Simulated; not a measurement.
# From PBEsol to G0W0: NbS2Br2 (layers cut from the bulk crystal)

Wanted: the fundamental gap of NbS2Br2 (layers cut from the bulk crystal) with a many-body correction, and what it costs.

Main program and level: unnamed code; PBEsol, then G0W0 on it, plane waves, PAW.

**1. The structure**

The cell holds 10 atoms: 4 S, 4 Br and 2 Nb. Cell: a = 6.623 Å, b = 6.672 Å, c = 35.300 Å, α = 90.0°, β = 90.0°, γ = 120.2°. It derives from NbS2Br2. Vacuum lies along c.

Structure file:

```cif
data_structure
_symmetry_space_group_name_H-M 'P 1'
_symmetry_Int_Tables_number 1
_cell_length_a 6.6229
_cell_length_b 6.6720
_cell_length_c 35.3000
_cell_angle_alpha 90.000
_cell_angle_beta 90.000
_cell_angle_gamma 120.190
_cell_volume 1348.28
loop_
_atom_site_label
_atom_site_type_symbol
_atom_site_fract_x
_atom_site_fract_y
_atom_site_fract_z
_atom_site_occupancy
S1 S 0.08518 0.94585 0.44228 1
Br2 Br 0.49295 0.80578 0.45618 1
Br3 Br 0.67933 0.40013 0.45619 1
S4 S 0.08605 0.19150 0.47523 1
Nb5 Nb 0.33739 0.04208 0.49993 1
Nb6 Nb 0.83501 0.79163 0.50007 1
S7 S 0.08635 0.64221 0.52477 1
Br8 Br 0.49307 0.43359 0.54381 1
Br9 Br 0.67945 0.02793 0.54382 1
S10 S 0.08722 0.88786 0.55772 1
```

The start is a generated structure, not a measured one. At the settings of the band run the largest force is still 0.05 eV/Å. The default PAW set here is soft_2. Its files were made with PBE. The Coulomb interaction is cut off across the vacuum.

**2. Relaxing the structure**

Gaps follow bond lengths, so the structure is brought to rest first.

This step: DFT, PBEsol-D3(BJ), plane waves, PAW.

Input file input.yaml:

```yaml
crystal:
  lattice:
    - [6.6229454432, 0.0, 0.0]
    - [-3.3551803692, 5.7670364597, 0.0]
    - [0.0, 0.0, 35.3]
  atoms:
    - { symbol: S, position: [0.08518278, 0.94585371, 0.4422839961] }
    - { symbol: Br, position: [0.49295234, 0.8057786, 0.4561825748] }
    - { symbol: Br, position: [0.67932968, 0.40012627, 0.4561940618] }
    - { symbol: S, position: [0.0860499, 0.19149933, 0.4752278308] }
    - { symbol: Nb, position: [0.33739176, 0.04207903, 0.499927777] }
    - { symbol: Nb, position: [0.83500867, 0.79163229, 0.500072223] }
    - { symbol: S, position: [0.08635053, 0.64221199, 0.5247721692] }
    - { symbol: Br, position: [0.49307076, 0.43358506, 0.5438059382] }
    - { symbol: Br, position: [0.6794481, 0.02793273, 0.5438174252] }
    - { symbol: S, position: [0.08721766, 0.88785761, 0.5577160039] }
  periodic: [true, true, false]
kpoints:
  mp_grid: { grid: [3, 3, 1] }
hamiltonian:
  xc: pbesol
  dispersion: d3bj
scf:
  occupations: { method: fermi_dirac, width: 0.02 }
relax:
  f_tol: 0.01
  max_steps: 100
  cell: {}
output:
  write_density: true
  write_potential: true
  elf: true
  volumetric_format: npy
```

Started as:

```
$ dft run input.yaml --threads 4 --pin off --max-ram 17510MiB --backend cpu --events-out ev --progress --plain --runs-dir out
```

Numbers of over 12 decimals in the logs are rounded to 6 here.

The log of the run:

```text
Engine: dft, aarch64-unknown-linux-gnu
Pseudopotentials: kind: paw
Pseudopotential: S, paw, valence charge 6, recommended cutoff 420 eV (normal), S.paw
Pseudopotential: Br, paw, valence charge 7, recommended cutoff 420 eV (normal), Br.paw
Pseudopotential: Nb, paw, valence charge 13, recommended cutoff 420 eV (normal), Nb.paw
Functional definition: PBEsol
  exchange = pbesol_x
  correlation = pbesol_c
Crystal: 10 atoms, lattice volume = 1348.275 Å³
Basis set: ecut = 420 eV, 26281 PW (Γ), exchange–correlation on 90×90×480 points (8 copies of the dense FFT grid, shifted against one another)
Bands: 49, of which v1, the nominal top of the filled ones, is band 39 counted from 1 (38 counted from 0)
Symmetry: 2 space group operations
Space group: P-1 (ITA 2), of the structure as read, at distance tolerance 1.1e-4 Å
k-points: 5 of 9
Non-local potential: S, projectors of the file, l = 0: 2, l = 1: 2, l = 2: 2
Non-local potential: Br, projectors of the file, l = 0: 2, l = 1: 2, l = 2: 2
Non-local potential: Nb, projectors of the file, l = 0: 3, l = 1: 2, l = 2: 2, l = 3: 1
PAW form: soft (Blöchl's): semilocal exchange-correlation on the pseudo side does not see the compensation charge
PAW frozen core: S, regenerated for the run's functional, and the local potential with it (the file was generated under x = pbe(κ = 0.804, μ = 0.219515), c = pbe(β = 0.066725))
PAW frozen core: Br, regenerated for the run's functional, and the local potential with it (the file was generated under x = pbe(κ = 0.804, μ = 0.219515), c = pbe(β = 0.066725))
PAW frozen core: Nb, regenerated for the run's functional, and the local potential with it (the file was generated under x = pbe(κ = 0.804, μ = 0.219515), c = pbe(β = 0.066725))
PAW one-centre angular grid: S, 110 points (default); XC on 64 Gauss nodes
PAW one-centre angular grid: Br, 110 points (default); XC on 64 Gauss nodes
PAW one-centre angular grid: Nb, 590 points (default); XC on 64 Gauss nodes
Initial density: superposition of atomic densities (neutral atoms: chi_scale 0, normalization atom), corrected by the library's trained network
Initial wavefunctions: pseudopotential atomic-orbital guess
Functional: x = pbesol(κ = 0.804, μ = 0.123457), c = pbesol(β = 0.046)
SCF iter   1: F=—  HF=-23487.130340 eV  |F-HF|=—  |Δ(HF+E_count)|=         —  Δρ=2.29e-3  dr2=5.37e-2  ethr=1.77e-3  ⟨swp⟩=13.4  Hψ=1561  notcnv=0
preconditioner: auto → Resta (q_TF=auto, 1.697 Å⁻¹)  ε∞=1.9  [insulator: Δε(μ)=1.669 eV  Ē_g=8.524 eV  σ=0.020 eV  W_gap=1.00  n_scr=108 (ndim 8)  ℏωp=8.0 eV  f_vac=0.792  D(μ)=0.00/eV (n_scr^D=0)  ε∞_Penn≈1.9  vacuum switching on, ρ_ref=5.3e-3 e/Å³]
SCF iter   2: F=—  HF=-23487.133323 eV  |F-HF|=—  |Δ(HF+E_count)|=   2.98e-3  Δρ=1.20e-3  dr2=1.82e-2  ethr=6.89e-5  ⟨swp⟩=3.8  Hψ=626  notcnv=0  defer=19
SCF iter   3: F=—  HF=-23487.139156 eV  |F-HF|=—  |Δ(HF+E_count)|=   5.83e-3  Δρ=8.89e-4  dr2=2.56e-2  ethr=2.33e-5  ⟨swp⟩=3.0  Hψ=507  notcnv=0  defer=19
SCF iter   4: F=—  HF=-23487.136933 eV  |F-HF|=—  |Δ(HF+E_count)|=   2.22e-3  Δρ=2.00e-4  dr2=4.02e-4  ethr=2.33e-5  ⟨swp⟩=2.8  Hψ=431  notcnv=0  defer=19
SCF iter   5: F=—  HF=-23487.137136 eV  |F-HF|=—  |Δ(HF+E_count)|=   2.03e-4  Δρ=5.17e-5  dr2=3.61e-5  ethr=5.16e-7  ⟨swp⟩=3.0  Hψ=495  notcnv=0  defer=19
SCF iter   6: F=—  HF=-23487.137100 eV  |F-HF|=—  |Δ(HF+E_count)|=   3.59e-5  Δρ=1.43e-5  dr2=3.29e-6  ethr=4.63e-8  ⟨swp⟩=2.8  Hψ=519  notcnv=0  defer=19
SCF iter   7: F=—  HF=-23487.137102 eV  |F-HF|=—  |Δ(HF+E_count)|=   2.19e-6  Δρ=6.53e-6  dr2=9.47e-7  ethr=4.22e-9  ⟨swp⟩=2.8  Hψ=491  notcnv=0  defer=19
SCF iter   8: F=-23487.137103 eV  HF=-23487.137103 eV  |F-HF|=8.02e-8  |Δ(HF+E_count)|=   4.87e-7  Δρ=1.78e-6  dr2=4.79e-8  ethr=1.28e-10  ⟨swp⟩=13.0  Hψ=2684  notcnv=0
SCF 1 converged in 8 iterations: F = -23487.137103 eV  dr2 = 4.79e-8
  greatest PAW one-centre occupation: 0.997 electrons in one spin orbital (limit 2), on the Nb atom at site 5 (counted from 0), in its partial waves of l = 0
relax step   1: F+E_penalty+E_count = -23487.13710292 eV  Δ(F+E_penalty+E_count) = +0.000e0 eV  max|allowed force component| = 3.825e-1 eV/Å  Δτ_max = 0.0000 Å  P = -2.535 N/m  Ω = 1348.275 Å³  fix = [c, alpha, beta]  reactions: c +0.000 N/m; alpha +0.000, beta +0.000 N/m/rad  (8 SCF iters, dr2 threshold 1.00e-7 eV, accepted)
[... from here on, the SCF cycles and remarks between the steps are left out ...]
relax step   2: F+E_penalty+E_count = -23487.30509706 eV  Δ(F+E_penalty+E_count) = -1.680e-1 eV  max|allowed force component| = 3.059e-1 eV/Å  Δτ_max = 0.0559 Å  P = +0.081 N/m  Ω = 1285.412 Å³  energy of the carried Pulay correction = +1.005e-3 eV  fix = [c, alpha, beta]  reactions: c +0.000 N/m; alpha +0.000, beta +0.000 N/m/rad  (7 SCF iters, dr2 threshold 1.00e-6 eV, accepted)
relax step   3: F+E_penalty+E_count = -23487.33219667 eV  Δ(F+E_penalty+E_count) = -2.710e-2 eV  max|allowed force component| = 1.316e-1 eV/Å  Δτ_max = 0.0734 Å  P = +0.195 N/m  Ω = 1259.519 Å³  energy of the carried Pulay correction = +1.433e-3 eV  fix = [c, alpha, beta]  reactions: c +0.000 N/m; alpha -0.000, beta -0.000 N/m/rad  (7 SCF iters, dr2 threshold 1.00e-6 eV, accepted)
relax step   4: F+E_penalty+E_count = -23487.34138711 eV  Δ(F+E_penalty+E_count) = -9.190e-3 eV  max|allowed force component| = 9.495e-2 eV/Å  Δτ_max = 0.0274 Å  P = +0.047 N/m  Ω = 1266.956 Å³  energy of the carried Pulay correction = +1.310e-3 eV  fix = [c, alpha, beta]  reactions: c +0.000 N/m; alpha +0.000, beta +0.000 N/m/rad  (6 SCF iters, dr2 threshold 1.00e-6 eV, accepted)
relax step   5: F+E_penalty+E_count = -23487.34165655 eV  Δ(F+E_penalty+E_count) = -2.694e-4 eV  max|allowed force component| = 2.490e-2 eV/Å  Δτ_max = 0.0156 Å  P = +0.021 N/m  Ω = 1267.620 Å³  energy of the carried Pulay correction = +1.299e-3 eV  fix = [c, alpha, beta]  reactions: c +0.000 N/m; alpha -0.000, beta -0.000 N/m/rad  (6 SCF iters, dr2 threshold 5.63e-7 eV, accepted)
relax step   6: F+E_penalty+E_count = -23487.34202830 eV  Δ(F+E_penalty+E_count) = -3.718e-4 eV  max|allowed force component| = 1.048e-2 eV/Å  Δτ_max = 0.0097 Å  P = +0.005 N/m  Ω = 1267.731 Å³  energy of the carried Pulay correction = +1.297e-3 eV  fix = [c, alpha, beta]  reactions: c -0.000 N/m; alpha -0.000, beta -0.000 N/m/rad  (6 SCF iters, dr2 threshold 3.88e-8 eV, accepted)
relax step   7: F+E_penalty+E_count = -23487.34204455 eV  Δ(F+E_penalty+E_count) = -1.625e-5 eV  max|allowed force component| = 4.758e-4 eV/Å  Δτ_max = 0.0009 Å  P = +0.002 N/m  Ω = 1267.964 Å³  energy of the carried Pulay correction = +1.293e-3 eV  fix = [c, alpha, beta]  reactions: c -0.000 N/m; alpha -0.000, beta -0.000 N/m/rad  (6 SCF iters, dr2 threshold 6.87e-9 eV, accepted)
relax step   8: F+E_penalty+E_count = -23487.34071919 eV  Δ(F+E_penalty+E_count) = +1.325e-3 eV  max|allowed force component| = 4.351e-4 eV/Å  Δτ_max = 0.0000 Å  P = +0.002 N/m  Ω = 1267.964 Å³  fix = [c, alpha, beta]  reactions: c -0.000 N/m; alpha -0.000, beta -0.000 N/m/rad  stress off target by 3.23e-3 N/m on what of the cell is left free  SCF on the basis re-selected at this cell (its energy is not comparable with the rows above)  (7 SCF iters)
basis re-selected at this cell: Δ(F+E_penalty+E_count) = +1.325e-3 eV, ΔP = +0.000 N/m vs the last step (what re-selecting the basis moved, of the pressure what is left beyond the Pulay correction that the steps carried, after the strain that the cell walked since its last selection, with what the two solves' SCF thresholds leave and, on support functions, any second-order correction that the steps lacked; it is no m [...]
WARN: The output density's exchange-correlation potential varies sharply where the density is thin. Do not read a vacuum level from v_tot or v_xc, or from such a field of the output density. On a cell that repeats whose density bears no net charge and no dipole along the vacuum's axis use v_es (v_loc + v_h of the components); under efield.dipole_correction with no amplitude use v_es + v_field, which holds any externa [...]
SCF converged after 7 iterations
Free energy (F): -23487.340719 eV
Harris-Foulkes:  -23487.340719 eV  (|F-HF|=5.09e-11)
Internal energy: -23487.340719 eV  (E = F + TS)
E sigma→0 (E₀):  -23487.340719 eV
Fermi energy:    -4.705879 eV
--- Per-component energies (eV) ---
  E_band       = -1391.152379
  E_kinetic    = 1752.073393
  E_local      = -115060.228028  (includes V_loc(G=0)·N_el)
  E_nonlocal   = 640.408495
  E_hartree    = 56375.082196
  E_xc         = -1779.909235
  E_vxc        = -1190.249033  (∫ρ·V_xc dr)
  E_paw        = -17183.320966  (= ΣΔE_a)
  E_vpaw       = -283.321782  (= ΣTr[D̂ρ^β])
  E_aug_tail   = 0.000014  (compensation charges beyond the density's cutoff)
  E_ewald      = 51769.494220
  E_disp       = -1.935104  (pairwise vdW)
  E_core_change = 0.994296  (= ΣΔE_core)
  E_smearing   = -0.000000  (= −TS)
  E_closure    = 0.000000  (closes the sum)
  Σ components = -23487.340719   (vs F -23487.340719, Δ=0.00e0)
--- Forces (eV/Å), atoms counted from 1 ---
  atom   1  S     -0.00014673     0.00026995     0.00036746
  atom   2  Br     0.00036820    -0.00013962    -0.00026287
  atom   3  Br    -0.00002914    -0.00041579    -0.00031090
  atom   4  S      0.00015839    -0.00028337    -0.00043505
  atom   5  Nb     0.00027976     0.00019327    -0.00002054
  atom   6  Nb    -0.00027976    -0.00019327     0.00002054
  atom   7  S     -0.00015839     0.00028337     0.00043505
  atom   8  Br     0.00002914     0.00041579     0.00031090
  atom   9  Br    -0.00036820     0.00013962     0.00026287
  atom  10  S      0.00014673    -0.00026995    -0.00036746
  max |Σ_I F_I| component: 0.00e0 eV/Å
--- 2D stress c σ (N/m, compression-positive) ---
        0.001391      -0.001031      -0.000000
       -0.001031       0.002649       0.000000
       -0.000000       0.000000       0.000000
  P = ½ c Tr σ = 0.0020 N/m
--- Band table (eV; the first three rows and the last of 5) ---
  k-point 0: bands = [... 35 lower, -6.8041, -6.5040, -6.4994, -5.6269, -3.7098, -3.1152, -3.0140, -2.6468, ... 6 higher]
  k-point 1: bands = [... 35 lower, -7.1177, -6.5405, -6.3388, -5.5658, -3.5983, -3.3157, -3.1979, -2.9048, ... 6 higher]
  k-point 2: bands = [... 35 lower, -6.6797, -6.6234, -6.4668, -5.5385, -3.8833, -3.2367, -3.1180, -2.8856, ... 6 higher]
  k-point 4: bands = [... 35 lower, -7.1177, -6.5405, -6.3388, -5.5658, -3.5983, -3.3157, -3.1979, -2.9048, ... 6 higher]
--- Relaxed structure (7 steps of the walk, 7 accepted, 1 SCFs on fresh bases) ---
  F+E_penalty+E_count = -23487.34071919 eV   max|allowed force component| = 4.351e-4 eV/Å   (the final SCF, on the basis selected at the relaxed cell)
  cell:  # Å, volume = 1267.9641 Å³
    - [6.441984, 0.027621, 0]
    - [-3.239454, 5.561980, 0]
    - [0, 0, 35.3]
  atoms:
    - { symbol: S, position: [0.086200, 0.948028, 0.442770] }
    - { symbol: Br, position: [0.492901, 0.804907, 0.456350] }
    - { symbol: Br, position: [0.679499, 0.398206, 0.456350] }
    - { symbol: S, position: [0.086201, 0.201678, 0.476266] }
    - { symbol: Nb, position: [0.340023, 0.043766, 0.500000] }
    - { symbol: Nb, position: [0.832377, 0.789945, 0.500000] }
    - { symbol: S, position: [0.086199, 0.632033, 0.523734] }
    - { symbol: Br, position: [0.492902, 0.435505, 0.543650] }
    - { symbol: Br, position: [0.679499, 0.028805, 0.543650] }
    - { symbol: S, position: [0.086201, 0.885683, 0.557230] }
```

Wall time 52 s (4 threads of Arm Neoverse V2, shared host); peak memory 2 GiB; 3.3 min of CPU time.

Step by step:

| step | energy less that of the first step (eV) | largest force component (eV/Å) | volume (Å³) |
| --- | --- | --- | --- |
| 1 | 0.0000 | 0.3825 | 1348.28 |
| 2 | -0.1680 | 0.3059 | 1285.41 |
| 3 | -0.1951 | 0.1316 | 1259.52 |
| 4 | -0.2043 | 0.0949 | 1266.96 |
| 5 | -0.2046 | 0.0249 | 1267.62 |
| 6 | -0.2049 | 0.0105 | 1267.73 |
| 7 | -0.2049 | 0.0005 | 1267.96 |
| 8* | -0.2036 | 0.0004 | 1267.96 |

Relaxation steps marked * repeat the geometry before them on a plane-wave basis chosen anew for their cell, so energy and pressure can jump there.

Forces are held to the 2 operations that the run works with; a distortion that breaks them can't arise in this run.

| cell as run | before | after | change |
| --- | --- | --- | --- |
| a (Å) | 6.623 | 6.442 | -2.7 % |
| b (Å) | 6.672 | 6.437 | -3.5 % |
| γ (°) | 120.19 | 119.97 | -0.2 % |

The atoms that moved most (Å, along periodic axes as changes of fractional coordinates times the final cell, across vacuum about the mean position):

| atom | dx | dy | dz | length |
| --- | --- | --- | --- | --- |
| S4 | -0.032 | 0.057 | 0.037 | 0.075 |
| S7 | 0.032 | -0.057 | -0.037 | 0.075 |
| S1 | 0.000 | 0.012 | 0.017 | 0.021 |
| S10 | 0.000 | -0.012 | -0.017 | 0.021 |
| Nb5 | 0.011 | 0.009 | 0.003 | 0.015 |
| Nb6 | -0.011 | -0.009 | -0.003 | 0.015 |
| Br3 | 0.007 | -0.011 | 0.006 | 0.014 |
| Br8 | -0.007 | 0.011 | -0.006 | 0.014 |

(Continued in part 2 of 2.)

[Paths, hosts, dates, memory and timing lines, banners, echoed tables and standing remarks are left out of the program output.]

[Logs are printed without paths, hosts, clocks, repeated set-up lines and the standing remarks that a program may print on its own settings, such as how far it seeks lower states.]

[Runs of the session that timed out or met a known fault of the program may be left out.]

[Cells called generated may have been cut or substituted from an entry of the Crystallography Open Database or the Materials Project.]

[Hosts, paths, dates, database ids (printed as entryN), source tags and the programs' standing remarks are cut or masked in the printed files.]
